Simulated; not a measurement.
Consider Si2Mo (I4/mmm), space group I4/mmm.

```cif
data_structure
_symmetry_space_group_name_H-M 'P 1'
_symmetry_Int_Tables_number 1
_cell_length_a 4.5465
_cell_length_b 4.5465
_cell_length_c 4.5465
_cell_angle_alpha 138.561
_cell_angle_beta 138.561
_cell_angle_gamma 60.045
_cell_volume 40.74
loop_
_atom_site_label
_atom_site_type_symbol
_atom_site_fract_x
_atom_site_fract_y
_atom_site_fract_z
_atom_site_occupancy
Si1 Si 0.33512 0.33512 0.00000 1
Si2 Si 0.66488 0.66488 0.00000 1
Mo3 Mo 0.00000 0.00000 0.00000 1
```

Method: DFT PBE, scalar-relativistic, plane waves, PAW; PAW set soft_1. Settings: cutoff 420 eV, 18×18×18 k-mesh, Methfessel-Paxton occupations, smearing width 0.2 eV, 24×24×24 scattering mesh, 6×6×6 q-mesh, PAW set soft 1.

Question: Give the Eliashberg function α²F against phonon energy at this level of theory.

λ = 2∫α²F(ω)/ω dω weights soft modes most: the lower half of the spectrum holds 17 % of the area but 32 % of λ. The coupling constant from the curve is λ = 0.093; modes below 33.3 meV give half. Distinct peaks of the Eliashberg function α²F (α²F) stand at 32.5, 33.8, 37.3, 51.6 and 52.9 meV; the one at 51.6 meV is strongest.

The Eliashberg function α²F has structure finer than the step of the table below, so its rows give means over 2 meV, whole bins alone (the curve runs from 0.218 to 55.6 meV). Peaks (meV: height): α²F 32.5: 0.107, 33.8: 0.0849, 37.3: 0.085, 45.5: 0.0691, 51.6: 0.197, 52.9: 0.101; α²F tr 32.5: 0.115, 37.3: 0.109, 47.7: 0.105, 51.2: 0.174.

Table of Eliashberg function α²F by phonon energy; means over each step:

```
phonon energy (meV)      α²F   α²F tr
                  2   2.4e-5        0
                  4   4.5e-4   8.6e-5
                  6  0.00122   4.6e-4
                  8  0.00251  0.00159
                 10  0.00447  0.00375
                 12  0.00707  0.00689
                 14  0.00990  0.00996
                 16   0.0123   0.0119
                 18   0.0143   0.0129
                 20   0.0166   0.0139
                 22   0.0200   0.0164
                 24   0.0201   0.0172
                 26   0.0211   0.0165
                 28   0.0311   0.0280
                 30   0.0361   0.0328
                 32   0.0629   0.0637
                 34   0.0488   0.0495
                 36   0.0222   0.0290
                 38   0.0662   0.0835
                 40   0.0373   0.0352
                 42   0.0203   0.0116
                 44   0.0326   0.0261
                 46   0.0649   0.0776
                 48   0.0430   0.0719
                 50   0.0250   0.0300
                 52    0.124   0.0960
                 54   0.0209   0.0114
```

Wall times in the study that this comes from, which may hold more runs than are used here (PBE, Si2Mo, 3 atoms, cutoff 420 eV), all on 1 × NVIDIA GB200 (shared by up to 2 runs) with 16 threads of Arm Neoverse V2, shared host:

| run | k-mesh | q-mesh | dense mesh | runs | wall time |
| --- | --- | --- | --- | --- | --- |
| SCF | 8×8×8 | – | – | 1 | 1 s |
| cell relaxation | 12×12×12 | – | – | 2 | 3 to 3.8 s each |
| DFPT phonons and electron-phonon coupling | 9×9×9 | 3×3×3 | 16×16×16 | 1 | 25 s |
| DFPT phonons and electron-phonon coupling | 12×12×12 | 4×4×4 | 20×20×20 | 1 | 61 s |
| DFPT phonons and electron-phonon coupling | 18×18×18 | 6×6×6 | 24×24×24 | 1 | 8.1 min |

[Logs are printed without paths, hosts, clocks, repeated set-up lines and the standing remarks that a program may print on its own settings, such as how far it seeks lower states.]

[Hosts, paths, dates, database ids (printed as entryN), source tags and the programs' standing remarks are cut or masked in the printed files.]
